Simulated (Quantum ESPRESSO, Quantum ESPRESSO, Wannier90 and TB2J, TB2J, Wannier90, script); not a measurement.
**VSe: do exchange couplings predict the energies of magnetic orders?**

How well do couplings taken about one state of VSe predict the energy of another order?

Program: Quantum ESPRESSO, Wannier90 and TB2J. Level of theory: PBE with U = 3.2 eV on V, plane waves, collinear spins. Results are calculated unless marked as measured.

Most raw output is cut from this account.

The database entry behind the starting cell is an old determination (1939), so it need not match the best structure at ambient conditions.

## (1) The structure

It takes space group P6_3/mmc (No. 194, hexagonal). The conventional cell has a = 3.582 Å, b = 3.582 Å, c = 5.992 Å, α = 90.00°, β = 90.00°, γ = 120.00°. V has 6 Se at 2.55 Å nearest. Nearest to Se lie 6 V at 2.55 Å. Farther neighbours and most contacts between anions are not listed.

The cell is taken from the Crystallography Open Database. 

## (2) Self-consistent run

Isotropic couplings come from the two spin channels of a collinear state, so this run has no spin–orbit coupling. It also sets the energy scale for the windows.

Starting order: parallel moments.

File scf.in:

```
&control
  calculation = 'scf', prefix = 'w', outdir = './tmp', pseudo_dir = './pseudo'
/
&system
  ibrav = 0, nat = 4, ntyp = 2
  ecutwfc = 73
  occupations = 'smearing', smearing = 'fd', degauss = 0.003675
  nbnd = 41
  nspin = 2
  starting_magnetization(1) = 0.231
/
&electrons
  conv_thr = 1e-09, mixing_beta = 0.4, mixing_mode = 'plain', electron_maxstep = 100
/
CELL_PARAMETERS angstrom
 3.58200000 0.00000000 0.00000000
 -1.79100000 3.10210300 0.00000000
 0.00000000 0.00000000 5.99200000
ATOMIC_SPECIES
 V 1.0 V.upf
 Se 1.0 Se.upf
ATOMIC_POSITIONS crystal
 V 0.00000000 0.00000000 0.00000000
 V 0.00000000 0.00000000 0.50000000
 Se 0.33333333 0.66666667 0.25000000
 Se 0.66666667 0.33333333 0.75000000
K_POINTS automatic
 7 7 4 0 0 0
HUBBARD ortho-atomic
 U V-3d 3.2
```

Launch:

```console
OMP_NUM_THREADS=1 mpirun -n 4 pw.x -nk 4 -in scf.in > scf.out
```

Elapsed: 44 s, on 4 MPI ranks of Intel Xeon Platinum 8375C at 2.90GHz (Ice Lake), shared host.

Numbers from this step:

| Property | Result |
| --- | --- |
| Fermi energy | 15.12 eV |
| magnetization | 6 μB |
| absolute magnetization | 6.2 μB |

Spin moment in the sphere by atom:

```tsv
atom	spin moment in the sphere (μB)
V1	2.52
V2	2.52
Se3	-0.03
Se4	-0.03
```

The run ends ferromagnetic, in the typed pattern.

## (3) Non-self-consistent run

This interface needs every point of a uniform mesh, without symmetry, and many empty states for the outer window.

File nscf.in:

```
&control
  calculation = 'nscf', prefix = 'w', outdir = './tmp', pseudo_dir = './pseudo', verbosity = 'low'
/
&system
  ibrav = 0, nat = 4, ntyp = 2
  ecutwfc = 73
  occupations = 'smearing', smearing = 'fd', degauss = 0.003675
  nbnd = 50
  nspin = 2
  starting_magnetization(1) = 0.231
  nosym = .true., noinv = .true.
/
&electrons
  conv_thr = 1e-09, mixing_beta = 0.4, mixing_mode = 'plain', electron_maxstep = 100, diago_full_acc = .true.
/
CELL_PARAMETERS angstrom
 3.58200000 0.00000000 0.00000000
 -1.79100000 3.10210300 0.00000000
 0.00000000 0.00000000 5.99200000
ATOMIC_SPECIES
 V 1.0 V.upf
 Se 1.0 Se.upf
ATOMIC_POSITIONS crystal
 V 0.00000000 0.00000000 0.00000000
 V 0.00000000 0.00000000 0.50000000
 Se 0.33333333 0.66666667 0.25000000
 Se 0.66666667 0.33333333 0.75000000
K_POINTS crystal
75
 0.0000000000 0.0000000000 0.0000000000 0.01333333
 0.0000000000 0.0000000000 0.3333333333 0.01333333
 0.0000000000 0.0000000000 0.6666666667 0.01333333
 ... (the rest of the uniform mesh)
HUBBARD ortho-atomic
 U V-3d 3.2
```

Launch:

```console
OMP_NUM_THREADS=1 mpirun -n 4 pw.x -nk 4 -in nscf.in > nscf.out
```

The job ended after 87 s (4 MPI ranks).

## (4) The interface to Wannier90, spin up

Overlaps and projections are written for Wannier90; the same call with spin_component = 'down' serves the other channel.

File pw2wan.in:

```
&inputpp
  outdir = './tmp', prefix = 'w', seedname = 'w_up'
  write_mmn = .true., write_amn = .true., spin_component = 'up'
/
```

Launch:

```console
OMP_NUM_THREADS=1 mpirun -n 4 pw2wannier90.x -in pw2wan.in > pw2wannier90_up.out
```

It took 18 s on 4 MPI ranks; 70 s of CPU time.

## (5) Wannier90, spin up

The subspace is chosen for smoothness across the zone with the frozen states kept; with no localisation steps the functions are the projections of the trial orbitals on that subspace.

File w_up.win:

```
num_wann = 20
num_bands = 32
exclude_bands = 1-18
dis_win_max = 27.37
dis_froz_max = 18.12
dis_num_iter = 200
dis_conv_tol = 1e-7
dis_mix_ratio = 0.8
num_iter = 0
conv_tol = 1e-6
conv_window = 4
num_print_cycles = 50
guiding_centres = true
write_hr = true
write_xyz = true
begin projections
f=0.000000,0.000000,0.000000:s;d
f=0.000000,0.000000,0.500000:s;d
f=0.333333,0.666667,0.250000:s;p
f=0.666667,0.333333,0.750000:s;p
end projections
begin unit_cell_cart
ang
 3.58200000 0.00000000 0.00000000
 -1.79100000 3.10210300 0.00000000
 0.00000000 0.00000000 5.99200000
end unit_cell_cart
begin atoms_frac
V 0.00000000 0.00000000 0.00000000
V 0.00000000 0.00000000 0.50000000
Se 0.33333333 0.66666667 0.25000000
Se 0.66666667 0.33333333 0.75000000
end atoms_frac
mp_grid = 5 5 3
begin kpoints
 0.0000000000 0.0000000000 0.0000000000
 0.0000000000 0.0000000000 0.3333333333
 0.0000000000 0.0000000000 0.6666666667
 ... (the rest of the uniform mesh)
end kpoints
```

Launch:

```console
OMP_NUM_THREADS=1 mpirun -n 4 wannier90.x w_up > wannier90_up.out
```

Wannier90's subspace iteration was stopped at its cap, which is common practice; the check of the interpolation is the first test of the model.

This step gave:

* gauge-invariant spread: 26.07 Å²
* diagonal spread: 3.421 Å²
* off-diagonal spread: 16.08 Å²
* total spread: 45.57 Å²

Interpolated by postw90 (geninterp) along a path through the zone, the model misses the run's bands near the Fermi energy by 25 meV r.m.s. (110 meV at most).

## (6) Wannier90, spin down

w_dn.win is the same file as w_up.win; the overlaps are those of the other spin channel.

Launch:

```console
OMP_NUM_THREADS=1 mpirun -n 4 wannier90.x w_dn > wannier90_dn.out
```

Wannier90's subspace iteration was stopped at its cap, which is common practice; the check of the interpolation is the first test of the model.

Read from the output:

```yaml
gauge_invariant_spread: 25.65 Å²
diagonal_spread: 2.236 Å²
off_diagonal_spread: 16.74 Å²
total_spread: 44.62 Å²
```

Interpolated by postw90 (geninterp) along a path through the zone, the model misses the run's bands near the Fermi energy by 38 meV r.m.s. (144 meV at most).

## (7) Couplings by TB2J, mesh 7×7×5

TB2J builds Green's functions from the two spin models and rotates the on-site exchange splitting of each magnetic atom.

Launch:

```console
OMP_NUM_THREADS=1 wann2J.py --posfile POSCAR --efermi 15.1177 --kmesh 7 7 5 --elements V --prefix_up w_up --prefix_down w_dn --emin -16.9 --nz 60 --rcut 8 --np 1 --output_path TB2J_results > tb2j.out
```

The first shells (meV; mean, least and largest); the sums below use all pairs:

```tsv
pair	distance (Å)	pairs	mean	least	largest
V-V	2.996	4	-60.5	-60.5	-60.4
V-V	3.582	12	-15.7	-16.0	-15.2
V-V	4.670	24	1.95	1.34	2.75
V-V	5.992	4	3.25	3.24	3.27
V-V	6.204	12	0.449	0.394	0.517
V-V	6.890	24	-0.212	-0.262	-0.146
V-V	6.981	24	0.374	0.313	0.417
V-V	7.164	12	-0.348	-0.364	-0.330
```

## (8) Order with parallel moments ++

Each order is converged on its own, with no rigid moments, to test what the couplings predict.

File order.in:

```
&control
  calculation = 'scf', prefix = 'w', outdir = './tmp', pseudo_dir = './pseudo'
/
&system
  ibrav = 0, nat = 4, ntyp = 2
  ecutwfc = 73
  occupations = 'smearing', smearing = 'fd', degauss = 0.003675
  nspin = 2
  starting_magnetization(1) = 0.231
/
&electrons
  conv_thr = 1e-07, mixing_beta = 0.25, mixing_mode = 'local-TF', electron_maxstep = 100
/
CELL_PARAMETERS angstrom
 3.58200000 0.00000000 0.00000000
 -1.79100000 3.10210300 0.00000000
 0.00000000 0.00000000 5.99200000
ATOMIC_SPECIES
 V 1.0 V.upf
 Se 1.0 Se.upf
ATOMIC_POSITIONS crystal
 V 0.00000000 0.00000000 0.00000000
 V 0.00000000 0.00000000 0.50000000
 Se 0.33333333 0.66666667 0.25000000
 Se 0.66666667 0.33333333 0.75000000
K_POINTS automatic
 10 10 5 0 0 0
HUBBARD ortho-atomic
 U V-3d 3.2
```

Launch:

```console
OMP_NUM_THREADS=1 mpirun -n 4 pw.x -nk 4 -in order.in > order.out
```

Elapsed: 65 s, on 4 MPI ranks.

The typed signs were kept, and the largest moment is 2.52 μB.

## (9) Order antiferro q=(0,0,1/2) +−+−

The next order is run with the same settings on a mesh of roughly like spacing.

File order.in:

```
&control
  calculation = 'scf', prefix = 'w', outdir = './tmp', pseudo_dir = './pseudo'
/
&system
  ibrav = 0, nat = 8, ntyp = 3
  ecutwfc = 73
  occupations = 'smearing', smearing = 'fd', degauss = 0.003675
  nspin = 2
  starting_magnetization(1) = 0.231
  starting_magnetization(2) = -0.231
/
&electrons
  conv_thr = 1e-07, mixing_beta = 0.25, mixing_mode = 'local-TF', electron_maxstep = 100
/
CELL_PARAMETERS angstrom
 3.58200000 0.00000000 0.00000000
 -1.79100000 3.10210300 0.00000000
 0.00000000 0.00000000 11.98400000
ATOMIC_SPECIES
 V1 1.0 V.upf
 V2 1.0 V.upf
 Se 1.0 Se.upf
ATOMIC_POSITIONS crystal
 V1 0.00000000 0.00000000 0.00000000
 V2 0.00000000 0.00000000 0.50000000
 V1 0.00000000 0.00000000 0.25000000
 V2 0.00000000 0.00000000 0.75000000
 Se 0.33333333 0.66666667 0.12500000
 Se 0.33333333 0.66666667 0.62500000
 Se 0.66666667 0.33333333 0.37500000
 Se 0.66666667 0.33333333 0.87500000
K_POINTS automatic
 10 10 3 0 0 0
HUBBARD ortho-atomic
 U V1-3d 3.2
 U V2-3d 3.2
```

The job ended after 3 min (4 MPI ranks; 12 min of CPU time).

The typed signs were kept, and the largest moment is 2.48 μB.

## (10) Order antiferro +−

File order.in:

```
&control
  calculation = 'scf', prefix = 'w', outdir = './tmp', pseudo_dir = './pseudo'
/
&system
  ibrav = 0, nat = 4, ntyp = 3
  ecutwfc = 73
  occupations = 'smearing', smearing = 'fd', degauss = 0.003675
  nspin = 2
  starting_magnetization(1) = 0.231
  starting_magnetization(2) = -0.231
/
&electrons
  conv_thr = 1e-07, mixing_beta = 0.25, mixing_mode = 'local-TF', electron_maxstep = 100
/
CELL_PARAMETERS angstrom
 3.58200000 0.00000000 0.00000000
 -1.79100000 3.10210300 0.00000000
 0.00000000 0.00000000 5.99200000
ATOMIC_SPECIES
 V1 1.0 V.upf
 V2 1.0 V.upf
 Se 1.0 Se.upf
ATOMIC_POSITIONS crystal
 V1 0.00000000 0.00000000 0.00000000
 V2 0.00000000 0.00000000 0.50000000
 Se 0.33333333 0.66666667 0.25000000
 Se 0.66666667 0.33333333 0.75000000
K_POINTS automatic
 10 10 5 0 0 0
HUBBARD ortho-atomic
 U V1-3d 3.2
 U V2-3d 3.2
```

The job ended after 76 s (4 MPI ranks).

The typed signs were kept, and the largest moment is 2.45 μB.

## (11) Prediction against energy

With E = −Σ J e·e over ordered pairs, the couplings give each order's energy by summing J times the product of the signs. Wavevectors q are fractions of the reciprocal vectors of the primitive cell. Both columns are counted from the first order, in meV a magnetic atom.

```tsv
order	largest moment (μB)	self-consistent	from the couplings
ferro ++	2.52	0.0	0.0
antiferro q=(0,0,1/2) +−+−	2.48	-65.7	-76.2
antiferro +−	2.45	-118.4	-196.5
```

## (12) Outcome

| Quantity | Value |
| --- | --- |
| energy of antiferro q=(0,0,1/2) +−+− above the first order | -65.7 meV self-consistent, -76.2 meV from the couplings |
| energy of antiferro +− above the first order | -118.4 meV self-consistent, -196.5 meV from the couplings |

What this shows: For antiferro q=(0,0,1/2) +−+− the couplings predict -76.2 meV and the self-consistent runs give -65.7 meV, a ratio of 1.16. For antiferro +− the couplings predict -196.5 meV and the self-consistent runs give -118.4 meV, a ratio of 1.66. Of the orders run, antiferro +− lies lowest. The couplings were taken on one mesh alone. The couplings reach to 7.8 Å, describe small rotations about one state, and rest on the on-site splitting alone; TB2J also has known faults with misplaced Wannier centres. Other orders than these were not tried.

[Logs and program files are shortened in this print: banners, set-up blocks, solver, clock and traceback lines can be left out without a mark of their own.]

[Logs are printed without paths, hosts, clocks, repeated set-up lines and the standing remarks that a program may print on its own settings, such as how far it seeks lower states.]

[Hosts, paths, dates, database ids (printed as entryN), source tags and the programs' standing remarks are cut or masked in the printed files.]

[Where a cell is said to come from a database of computed structures, the database is the Materials Project.]

[Lattice constants of own cells that a recipe calls measured were typed without a cited source.]

[This study's Quantum ESPRESSO runs used version 7.5.]
